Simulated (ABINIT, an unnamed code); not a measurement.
## AlP (F-43m): the gap against temperature

Aim: how phonons shift the band gap of AlP (F-43m), at zero temperature and above.

Main program and level: ABINIT 10.8.3; DFT LDA, scalar-relativistic, plane waves, PseudoDojo norm-conserving pseudopotentials.

This is a report of a sequence of runs, with most program output left out.

The database entry behind the starting cell differs from later determinations by our own check (0.1 to 0.3 % short, probably kX units), so it need not match the best structure at ambient conditions.

### 1. The structure

Symmetry: F-43m, No. 216, cubic system. Conventional cell: a = 5.451 Å, b = 5.451 Å, c = 5.451 Å, α = 90.00°, β = 90.00°, γ = 90.00°. Al has 4 P at 2.36 Å nearest. Nearest to P lie 4 Al at 2.36 Å. Farther neighbours are not listed.

### 2. A probe with smearing

A first run with smearing and empty bands tells whether the crystal has a gap, which decides between fixed occupations and smearing later on.

probe.abi

```
# ground state
tolvrs 1.0d-08
prtden 1
prtwf 1
prtpot 1

# basis, mesh and filling
ecut 18.0
ngkpt 6 6 6
nshiftk 1
shiftk 0.0 0.0 0.0
istwfk *1
occopt 7
tsmear 0.005
nband 9
nstep 100
diemac 9.0
prtebands 0
prtgsr 0
useylm 1

# cell and atoms
acell 3*1.0 Angstrom
rprim 
    -2.7255 0.0 2.7255
    0.0 2.7255 2.7255
    -2.7255 2.7255 0.0
ntypat 2
znucl 13 15
natom 2
typat 1 2
xred 
    0.0 0.0 0.0
    0.25 0.25 0.25
pp_dirpath "./pseudo"
pseudos "Al.upf, P.upf"
```

Started as:

```bash
$ OMP_NUM_THREADS=1 mpirun -n 2 abinit probe.abi > probe.log
```

The job ended after 6 s (2 MPI ranks of Arm Neoverse N1, shared host; 12 s of CPU time).

Numbers from this step:

* volume per atom: 20.25 Å³
* pressure: -1.163 GPa
* gap on the k-mesh: 1.441 eV

A gap of 1.4 eV opens on this mesh, so the crystal is taken as an insulator; the printed pressure holds the stress of the finite basis too.

### 3. Relaxing the cell and atoms

The harmonic expansion starts where the forces on the atoms vanish, and stress shifts the frequencies, so cell and atoms are relaxed with tight thresholds.

relax.abi

```
# relaxation
ionmov 2
optcell 2
ecutsm 0.5
dilatmx 1.08
ntime 40
tolmxf 1.0d-05
tolvrs 1.0d-14
prtwf 0
prtden 0
chksymtnons 0

# basis, mesh and filling
ecut 18.0
ngkpt 8 8 8
nshiftk 1
shiftk 0.0 0.0 0.0
istwfk *1
occopt 1
nband 4
nstep 100
diemac 9.0
prtebands 0
prtgsr 0
useylm 1

# cell and atoms
acell 3*1.0 Angstrom
rprim 
    -2.7255 0.0 2.7255
    0.0 2.7255 2.7255
    -2.7255 2.7255 0.0
ntypat 2
znucl 13 15
natom 2
typat 1 2
xred 
    0.0 0.0 0.0
    0.25 0.25 0.25
pp_dirpath "./pseudo"
pseudos "Al.upf, P.upf"
```

Started as:

```bash
$ OMP_NUM_THREADS=1 mpirun -n 2 abinit relax.abi > relax.log
```

Elapsed: 14 s, on 2 MPI ranks; 28 s of CPU time.

Relaxation path:

```tsv
step	energy less that of the first step (eV)	largest force (eV/Å)	volume (Å³)
1	0.0000	0.0000	40.49
2	-0.0009	0.0000	40.35
3	-0.0020	0.0000	39.95
4	-0.0020	0.0000	39.95
```

```tsv
conventional cell, symmetrised	before	after	change
a (Å)	5.451	5.427	-0.4 %
b (Å)	5.451	5.427	-0.4 %
c (Å)	5.451	5.427	-0.4 %
volume (Å³/atom)	20.25	19.98	-1.3 %
```

The relaxed structure:

```
Al P
1.0
    -2.71339    0.00000    2.71339
     0.00000    2.71339    2.71339
    -2.71339    2.71339    0.00000
Al P
1 1
Direct
  0.00000 0.00000 0.00000
  0.25000 0.25000 0.25000
```

This step gave:

| Property | Result |
| --- | --- |
| volume per atom | 19.98 Å³ |
| pressure | -1.57e-4 GPa |

The volume changes by -1.3 % in this run and stands -1.3 % from the first cell.

### 4. Ground state

First-order wavefunctions inherit every error of the ground state, hence the very tight tolvrs.

gs.abi

```
# ground state
tolvrs 1.0d-16
prtden 1
prtwf 1
prtpot 1

# basis, mesh and filling
ecut 18.0
ngkpt 8 8 8
nshiftk 1
shiftk 0.0 0.0 0.0
istwfk *1
occopt 1
nband 4
nstep 100
diemac 9.0
prtebands 0
prtgsr 0
useylm 1

# cell and atoms
acell 3*1.0 Angstrom
rprim 
    -2.713388379 0.0 2.713388379
    0.0 2.713388379 2.713388379
    -2.713388379 2.713388379 0.0
ntypat 2
znucl 13 15
natom 2
typat 1 2
xred 
    0.0 0.0 0.0
    0.25 0.25 0.25
pp_dirpath "./pseudo"
pseudos "Al.upf, P.upf"
```

Started as:

```bash
$ OMP_NUM_THREADS=1 mpirun -n 2 abinit gs.abi > gs.log
```

Elapsed: 6.9 s, on 2 MPI ranks; 14 s of CPU time.

Read from the output:

```yaml
pressure: -0.03597 GPa
```

The cell stands at -0.036 GPa, close enough for phonons.

### 5. Empty bands

Empty bands on the ground state's density check that the gap assumed so far is there in this cell.

gap.abi

```
# empty bands on the ground state's density
iscf -2
getden_filepath "gso_DEN"
tolwfr 1.0d-12
nbdbuf 2
prtwf 0

# basis, mesh and filling
ecut 18.0
ngkpt 8 8 8
nshiftk 1
shiftk 0.0 0.0 0.0
istwfk *1
occopt 1
nband 8
nstep 100
diemac 9.0
prtebands 0
prtgsr 0
useylm 1

# cell and atoms
acell 3*1.0 Angstrom
rprim 
    -2.713388379 0.0 2.713388379
    0.0 2.713388379 2.713388379
    -2.713388379 2.713388379 0.0
ntypat 2
znucl 13 15
natom 2
typat 1 2
xred 
    0.0 0.0 0.0
    0.25 0.25 0.25
pp_dirpath "./pseudo"
pseudos "Al.upf, P.upf"
```

Started as:

```bash
$ OMP_NUM_THREADS=1 mpirun -n 2 abinit gap.abi > gap.log
```

It took 6.7 s on 2 MPI ranks; 13 s of CPU time.

Numbers from this step:

| Item | Value |
| --- | --- |
| gap on the k-mesh | 1.420 eV |

In this cell the gap on the mesh is 1.4 eV, indirect (smallest direct 3.2 eV), so fixed occupations hold.

### 6. Zone-centre response

The derivative of the wavefunctions by k comes first, since the response to a field is built on it; then the field and the displacements that symmetry doesn't supply are solved at q = 0.

It reads the wavefunctions written in step 4.

dfpt_gamma.abi

```
ndtset 2

# common to the responses
getwfk_filepath "gso_WFK"
kptopt 2
nqpt 1
qpt 0.0 0.0 0.0
asr 0
chneut 0

# d/dk
rfelfd1 2
rfdir1 1 1 1
iscf1 -3
tolwfr1 1.0d-20

# displacements, field
rfphon2 1
rfatpol2 1 2
rfdir2 1 1 1
rfelfd2 3
getddk2 1
tolvrs2 1.0d-10
prtwf2 0
prtpot2 1

# basis, mesh and filling
ecut 18.0
ngkpt 8 8 8
nshiftk 1
shiftk 0.0 0.0 0.0
istwfk *1
occopt 1
nband 4
nstep 100
diemac 9.0
prtebands 0
prtgsr 0
useylm 1

# cell and atoms
acell 3*1.0 Angstrom
rprim 
    -2.713388379 0.0 2.713388379
    0.0 2.713388379 2.713388379
    -2.713388379 2.713388379 0.0
ntypat 2
znucl 13 15
natom 2
typat 1 2
xred 
    0.0 0.0 0.0
    0.25 0.25 0.25
pp_dirpath "./pseudo"
pseudos "Al.upf, P.upf"
```

Started as:

```bash
$ OMP_NUM_THREADS=1 mpirun -n 2 abinit dfpt_gamma.abi > dfpt_gamma.log
```

Run time: 3.3 min. Hardware: 2 MPI ranks; 6.6 min of CPU time.

This step gave:

```yaml
miss_of_the_charge_sum_rule: 0.05119 e
largest_acoustic_frequency_at_the_zone_centre_before_the_sum_rule: -0.04 cm⁻¹
highest_optical_zone_centre_mode_no_lo_to_term: 441.0 cm⁻¹
lowest_optical_zone_centre_mode: 441.0 cm⁻¹
mean_high_frequency_dielectric_constant: 8.557
largest_born_charge_in_size_third_of_the_trace: 2.245 e
```

Born charge (rows field, columns displacement), before the sum rule (e), principal values of the symmetric part by kind of site:

```tsv
atom	atoms with these values	low	middle	high	mean
Al1	1	2.19	2.19	2.19	2.19
P2	1	-2.25	-2.25	-2.25	-2.25
```

In full for Al1:

```
2.19 0.00 0.00
0.00 2.19 0.00
0.00 0.00 2.19
```

High-frequency dielectric tensor:

```
8.56 0.00 0.00
0.00 8.56 0.00
0.00 0.00 8.56
```

The acoustic modes at Γ come out as far as 0.0 cm⁻¹ from zero, where they should vanish, a small numerical error; the Born charges miss their sum rule by 0.051 e, too much: mesh or cutoff is short for the field response.

### 7. Phonons on a q mesh

Linear response treats each wavevector of the 4×4×4 mesh in the unit cell; the first-order potentials are kept for the electron-phonon matrix elements.

dfpt_q.abi

```
ndtset 7

# wavevectors
qpt1 0.25 0.0 0.0
qpt2 0.5 0.0 0.0
qpt3 0.25 0.25 0.0
qpt4 0.5 0.25 0.0
qpt5 -0.25 0.25 0.0
qpt6 0.5 0.5 0.0
qpt7 -0.25 0.5 0.25

# displacements
getwfk_filepath "gso_WFK"
getwfq_filepath "gso_WFK"
kptopt 3
nqpt 1
rfphon 1
rfatpol 1 2
rfdir 1 1 1
tolvrs 1.0d-10
prtwf 0
prtpot 1

# basis, mesh and filling
ecut 18.0
ngkpt 8 8 8
nshiftk 1
shiftk 0.0 0.0 0.0
istwfk *1
occopt 1
nband 4
nstep 100
diemac 9.0
prtebands 0
prtgsr 0
useylm 1

# cell and atoms
acell 3*1.0 Angstrom
rprim 
    -2.713388379 0.0 2.713388379
    0.0 2.713388379 2.713388379
    -2.713388379 2.713388379 0.0
ntypat 2
znucl 13 15
natom 2
typat 1 2
xred 
    0.0 0.0 0.0
    0.25 0.25 0.25
pp_dirpath "./pseudo"
pseudos "Al.upf, P.upf"
```

Started as:

```bash
$ OMP_NUM_THREADS=1 mpirun -n 2 abinit dfpt_q.abi > dfpt_q.log
```

It took 31 min on 2 MPI ranks.

Read from the output:

* lowest mode on the q mesh (acoustic ones at the zone centre apart): 84.17 cm⁻¹

Frequencies (cm⁻¹) before the sum rule at the irreducible wavevectors but Γ, which is solved apart; negative means imaginary. Frequencies by wavevector:

```tsv
q (fractions)	star	mode 1	mode 2	mode 3	mode 4	mode 5	mode 6
0.25 0 0	8	84.17	84.17	211.6	431.7	431.7	464.8
0.5 0 0	4	102.6	102.6	336.4	402.8	428.3	428.3
0.25 0.25 0	6	116.8	116.8	216.7	421.7	421.7	471.4
0.5 0.25 0	24	131.1	178.4	298.3	398.5	417.8	434.9
-0.25 0.25 0	12	121.8	177	266.4	402.7	421.1	443.4
0.5 0.5 0	3	138.5	138.5	353.4	412.4	414.6	414.6
-0.25 0.5 0.25	6	172.6	193.1	323.1	358	417.6	431.3
```

### 8. Interpolated phonon bands

anaddb transforms the dynamical matrices to force constants, with the dipole-dipole part treated apart, and back along the path; points of the mesh come back as solved, but for the sum rule and, in polar crystals, the LO-TO term at Γ; the rest is interpolation.

anaddb.abi

```
ddb_filepath "all_DDB"
output_file "anaddb.abo"
outdata_prefix "anaddb"
ifcflag 1
ngqpt 4 4 4
nqshft 1
q1shft 0.0 0.0 0.0
asr 1
chneut 1
dipdip 1
dipquad 0
quadquad 0
enunit 0
eivec 0
nph1l 62
qph1l 
    0.0 5.0d-06 5.0d-06 1.0
    0.0 0.05 0.05 1.0
    0.0 0.1 0.1 1.0
    0.0 0.15 0.15 1.0
    0.0 0.2 0.2 1.0
    0.0 0.25 0.25 1.0
    0.0 0.3 0.3 1.0
    0.0 0.35 0.35 1.0
    0.0 0.4 0.4 1.0
    0.0 0.45 0.45 1.0
    0.0 0.5 0.5 1.0
    0.0 0.5125 0.4875 1.0
    0.0 0.525 0.475 1.0
    0.0 0.5375 0.4625 1.0
    0.0 0.55 0.45 1.0
    0.0 0.5625 0.4375 1.0
    0.0 0.575 0.425 1.0
    0.0 0.5875 0.4125 1.0
    0.0 0.6 0.4 1.0
    0.0 0.6125 0.3875 1.0
    0.0 0.625 0.375 1.0
    -0.375 0.375 0.0 1.0
    -0.3375 0.3375 0.0 1.0
    -0.3 0.3 0.0 1.0
    -0.2625 0.2625 0.0 1.0
    -0.225 0.225 0.0 1.0
    -0.1875 0.1875 0.0 1.0
    -0.15 0.15 0.0 1.0
    -0.1125 0.1125 0.0 1.0
    -0.075 0.075 0.0 1.0
    -0.0375 0.0375 0.0 1.0
    0.0 5.0d-06 0.0 1.0
    0.0 0.05 0.0 1.0
    0.0 0.1 0.0 1.0
    0.0 0.15 0.0 1.0
    0.0 0.2 0.0 1.0
    0.0 0.25 0.0 1.0
    0.0 0.3 0.0 1.0
    0.0 0.35 0.0 1.0
    0.0 0.4 0.0 1.0
    0.0 0.45 0.0 1.0
    0.0 0.5 0.0 1.0
    -0.025 0.5 0.025 1.0
    -0.05 0.5 0.05 1.0
    -0.075 0.5 0.075 1.0
    -0.1 0.5 0.1 1.0
    -0.125 0.5 0.125 1.0
    -0.15 0.5 0.15 1.0
    -0.175 0.5 0.175 1.0
    -0.2 0.5 0.2 1.0
    -0.225 0.5 0.225 1.0
    -0.25 0.5 0.25 1.0
    -0.225 0.5 0.275 1.0
    -0.2 0.5 0.3 1.0
    -0.175 0.5 0.325 1.0
    -0.15 0.5 0.35 1.0
    -0.125 0.5 0.375 1.0
    -0.1 0.5 0.4 1.0
    -0.075 0.5 0.425 1.0
    -0.05 0.5 0.45 1.0
    -0.025 0.5 0.475 1.0
    0.0 0.5 0.5 1.0
```

mrgddb.in

```
all_DDB
merged
8
dfpt_gammao_DS2_DDB
dfpt_qo_DS1_DDB
dfpt_qo_DS2_DDB
dfpt_qo_DS3_DDB
dfpt_qo_DS4_DDB
dfpt_qo_DS5_DDB
dfpt_qo_DS6_DDB
dfpt_qo_DS7_DDB
```

Started as:

```bash
$ mrgddb < mrgddb.in > mrgddb.log
$ OMP_NUM_THREADS=1 anaddb anaddb.abi > anaddb.log
```

Run time: 0.96 s. Hardware: 1 thread.

This step gave:

| Property | Result |
| --- | --- |
| lowest frequency on the path | 0 cm⁻¹ |

Anaddb, dipole-dipole term. The phonon branches at the labelled points (cm⁻¹):

```tsv
point	branch 1	branch 2	branch 3	branch 4	branch 5	branch 6
Γ	0	0	0	441	441	494
halfway	117	117	217	422	422	471
X	138	138	353	412	415	415
halfway	140	158	345	396	414	424
U	140	188	329	373	415	434
jump to K	140	188	329	373	415	434
halfway	99	148	220	428	428	451
Γ	0	0	0	441	441	494
halfway	84	84	212	432	432	465
L	103	103	336	403	428	428
halfway	136	171	312	383	421	435
W	173	193	323	358	418	431
halfway	155	164	338	385	419	424
X	138	138	353	412	415	415
```

All branches are real along the path.

### 9. Sums over the zone

Sums over the zone need many more wavevectors than were solved, so the interpolation is sampled on a dense mesh.

anaddb.abi

```
ddb_filepath "all_DDB"
output_file "anaddb.abo"
outdata_prefix "anaddb"
ifcflag 1
ngqpt 4 4 4
nqshft 1
q1shft 0.0 0.0 0.0
asr 1
chneut 1
dipdip 1
dipquad 0
quadquad 0
prtdos 2
ng2qpt 14 14 14
dosdeltae 4.5563e-06
ntemper 11
temperinc 100.0
tempermin 0.0
```

Started as:

```bash
$ OMP_NUM_THREADS=1 anaddb anaddb.abi > anaddb.log
```

Run time: 3.1 s. Hardware: 1 thread.

Numbers from this step:

| Item | Value |
| --- | --- |
| share of modes beyond 3i cm⁻¹ on the dense interpolated mesh | 0 |
| zero-point energy per atom | 56.53 meV |
| heat capacity at 300 K | 20.53 J/(mol atoms K) |
| vibrational entropy at 300 K | 21.12 J/(mol atoms K) |

The phonon density of states has structure finer than the step of the table below, so its rows give means over 20 cm⁻¹, whole bins alone (the curve runs from -30 to 501 cm⁻¹). Peaks (cm⁻¹: height): 141.0: 0.0359, 309.0: 0.0217, 417.0: 0.1, 435.0: 0.103.

Tetrahedra. Phonon density of states against wavenumber; means over each step:

```tsv
wavenumber (cm⁻¹)	phonon density of states (1/cm⁻¹/cell)
0	4.3e-6
20	9.0e-5
40	6.6e-4
60	0.00271
80	0.00392
100	0.0107
120	0.0203
140	0.0287
160	0.0192
180	0.0167
200	0.00342
220	0.00241
240	0.00333
260	0.00464
280	0.00679
300	0.0129
320	0.0124
340	0.00208
360	0.00171
380	0.0128
400	0.0156
420	0.0676
440	0.0446
460	0.00670
480	0.00343
```

Harmonic thermodynamic functions per atom, summed over the density of states scaled to three modes an atom; melting is ignored. Thermodynamic functions:

```tsv
T (K)	F_vib (meV/atom)	S (J/mol-atom/K)	C_V (J/mol-atom/K)
0	56.53	0	0
50	56.39	1.107	2.935
100	54.9	4.845	8.403
200	45.37	13.52	16.71
300	27.29	21.12	20.53
400	2.09	27.29	22.27
500	-28.91	32.37	23.17
600	-64.73	36.65	23.69
700	-104.7	40.32	24.01
800	-148.2	43.54	24.22
900	-194.8	46.41	24.37
1000	-244.2	48.98	24.48
```

At 300 K the heat capacity has reached 82 % of the Dulong-Petit value.

### 10. Modes with the sum rule

anaddb reads the merged derivatives, imposes the acoustic sum rule and charge neutrality, and adds the LO-TO term along chosen directions.

anaddb.abi

```
ddb_filepath "gamma_DDB"
output_file "anaddb.abo"
outdata_prefix "anaddb"
asr 1
chneut 1
enunit 2
eivec 1
nph1l 1
qph1l 0.0 0.0 0.0 1.0
dieflag 1
nph2l 3
qph2l 
    1.0 0.0 0.0 0.0
    0.0 0.0 1.0 0.0
    1.0 1.0 1.0 0.0
```

mrgddb.in

```
gamma_DDB
merged
2
dfpt_gammao_DS2_DDB
gso_DDB
```

Started as:

```bash
$ mrgddb < mrgddb.in > mrgddb.log
$ OMP_NUM_THREADS=1 anaddb anaddb.abi > anaddb.log
```

It took 0.54 s on 1 thread.

Read from the output:

```yaml
mean_static_dielectric_constant: 10.72
highest_mode_moved_by_the_lo_to_term: 493.6 cm⁻¹
```

No LO-TO term; unit eigenvectors of the mass-weighted matrix, from anaddb's displacements. Modes at Γ, with each element's share of the kinetic energy:

```tsv
mode	frequency (cm⁻¹)	symmetry	Al %	P %
1	0.0	acoustic	47	53
2	0.0	acoustic	47	53
3	0.0	acoustic	47	53
4	441.0	T2	53	47
5	441.0	T2	53	47
6	441.0	T2	53	47
```

Displacements in mode 4 (441.0 cm⁻¹), the largest set to 1:
```
Al1  0.00  0.00 -1.00
P2   0.00  0.00  0.87
```

Trace of the oscillator strength, degenerate modes summed. Infrared lines, with heights relative to the strongest:

```tsv
position (cm⁻¹)	lines merged	IR intensity, relative
441	3	100
```

Static dielectric tensor (ions relaxed, fixed cell):

```
10.72  0.00  0.00
 0.00 10.72  0.00
 0.00  0.00 10.72
```

Before neutrality was imposed the Born charges missed it by 0.051 e, so ε₀, the LO modes and the intensities above are not converged in mesh or cutoff.

### 11. Levels on a dense mesh

The self-energy needs states at k+q for every q of the fine mesh, and a few empty bands; the higher ones come from a Sternheimer equation.

nscf.abi

```
# bands on a dense mesh
iscf -2
getden_filepath "gso_DEN"
tolwfr 1.0d-16
nbdbuf 2
prtwf 1

# basis, mesh and filling
ecut 18.0
ngkpt 12 12 12
nshiftk 1
shiftk 0.0 0.0 0.0
istwfk *1
occopt 1
nband 12
nstep 100
diemac 9.0
prtebands 0
prtgsr 0
useylm 1

# cell and atoms
acell 3*1.0 Angstrom
rprim 
    -2.713388379 0.0 2.713388379
    0.0 2.713388379 2.713388379
    -2.713388379 2.713388379 0.0
ntypat 2
znucl 13 15
natom 2
typat 1 2
xred 
    0.0 0.0 0.0
    0.25 0.25 0.25
pp_dirpath "./pseudo"
pseudos "Al.upf, P.upf"
```

Started as:

```bash
$ OMP_NUM_THREADS=1 mpirun -n 2 abinit nscf.abi > nscf.log
```

It took 23 s on 2 MPI ranks.

### 12. Band edges against temperature

Fan and Debye-Waller terms are first summed on the solved q mesh alone.

zpr.abi

```
# electron-phonon self-energy
optdriver 7
eph_task 4
getwfk_filepath "nscfo_WFK"
getddb_filepath "all_DDB"
getdvdb_filepath "all_DVDB"
getpot_filepath "gso_POT"
eph_stern 1
ddb_ngqpt 4 4 4
eph_ngqpt_fine 4 4 4
eph_intmeth 1
zcut 0.1 eV
tmesh 0.0 100.0 7
gw_qprange 0
symsigma 1
eph_np_pqbks 1 2 1 1 1
dipquad 0
quadquad 0
prtphdos 0
ph_nqpath 0

# basis, mesh and filling
ecut 18.0
ngkpt 12 12 12
nshiftk 1
shiftk 0.0 0.0 0.0
istwfk *1
occopt 1
nband 10
nstep 100
diemac 9.0
prtebands 0
prtgsr 0
useylm 1

# cell and atoms
acell 3*1.0 Angstrom
rprim 
    -2.713388379 0.0 2.713388379
    0.0 2.713388379 2.713388379
    -2.713388379 2.713388379 0.0
ntypat 2
znucl 13 15
natom 2
typat 1 2
xred 
    0.0 0.0 0.0
    0.25 0.25 0.25
pp_dirpath "./pseudo"
pseudos "Al.upf, P.upf"
```

Started as:

```bash
$ OMP_NUM_THREADS=1 mpirun -n 2 abinit zpr.abi > zpr.log
```

It took 7.7 s on 2 MPI ranks; 15 s of CPU time.

This step gave:

| Quantity | Value |
| --- | --- |
| Kohn-Sham gap on the mesh | 1.421 eV |
| zero-point shift of the gap | -63 meV |
| shift of the gap at 300 K | -105 meV |

At zero temperature. Terms at the band edges:

```tsv
edge	k (fractions)	Kohn-Sham level (eV)	Fan (meV)	Debye-Waller (meV)	sum (meV)	Z
valence top	0 0 0	4.246	-153	192	39	0.974
conduction bottom	0.5 0.5 0	5.667	-93	69	-24	1.042
```

Electron-phonon part alone, no thermal expansion. The change of the gap by temperature:

```tsv
temperature (K)	on the mass shell (meV)	linearised quasiparticle (meV)
0	-63	-63
100	-67	-67
200	-83	-82
300	-105	-103
400	-129	-125
500	-156	-149
600	-182	-174
```

At 0 K, on the mass shell, the valence top moves by +39 meV and the conduction bottom by -24 meV; Fan and Debye-Waller terms largely cancel.

### 13. Band edges against temperature

The sum is carried to a 6×6×6 mesh with interpolated potentials, at a broadening of 0.1 eV.

zpr.abi, as its differences from that of step 12:

```diff
@@ -9,3 +9,3 @@
 ddb_ngqpt 4 4 4
-eph_ngqpt_fine 4 4 4
+eph_ngqpt_fine 6 6 6
 eph_intmeth 1
```

The job ended after 17 s (2 MPI ranks).

Read from the output:

```
shift of the gap at 300 K : -111 meV
```

At zero temperature. Terms at the band edges:

```tsv
edge	k (fractions)	Kohn-Sham level (eV)	Fan (meV)	Debye-Waller (meV)	sum (meV)	Z
valence top	0 0 0	4.246	-156	194	39	0.95
conduction bottom	0.5 0.5 0	5.667	-94	70	-24	0.995
```

At 0 K, on the mass shell, the valence top moves by +39 meV and the conduction bottom by -24 meV; Fan and Debye-Waller terms largely cancel.

### 14. Electron-phonon self-energy

The sum is carried to a 12×12×12 mesh with interpolated potentials, at a broadening of 0.1 eV.

zpr.abi, as its differences from that of step 13:

```diff
@@ -9,3 +9,3 @@
 ddb_ngqpt 4 4 4
-eph_ngqpt_fine 6 6 6
+eph_ngqpt_fine 12 12 12
 eph_intmeth 1
```

Wall time 60 s (2 MPI ranks).

This step gave:

```
zero-point shift of the gap : -66 meV
shift of the gap at 300 K   : -118 meV
```

At zero temperature. Terms at the band edges:

```tsv
edge	k (fractions)	Kohn-Sham level (eV)	Fan (meV)	Debye-Waller (meV)	sum (meV)	Z
valence top	0 0 0	4.246	-156	197	40	0.946
conduction bottom	0.5 0.5 0	5.667	-96	71	-26	0.973
```

At 0 K, on the mass shell, the valence top moves by +40 meV and the conduction bottom by -26 meV; Fan and Debye-Waller terms largely cancel.

(Continued in part 2 of 2.)

[Host names and launcher messages were left out of these logs when they were recorded.]

[Logs are printed without paths, hosts, clocks, repeated set-up lines and the standing remarks that a program may print on its own settings, such as how far it seeks lower states.]

[Hosts, paths, dates, database ids (printed as entryN), source tags and the programs' standing remarks are cut or masked in the printed files.]
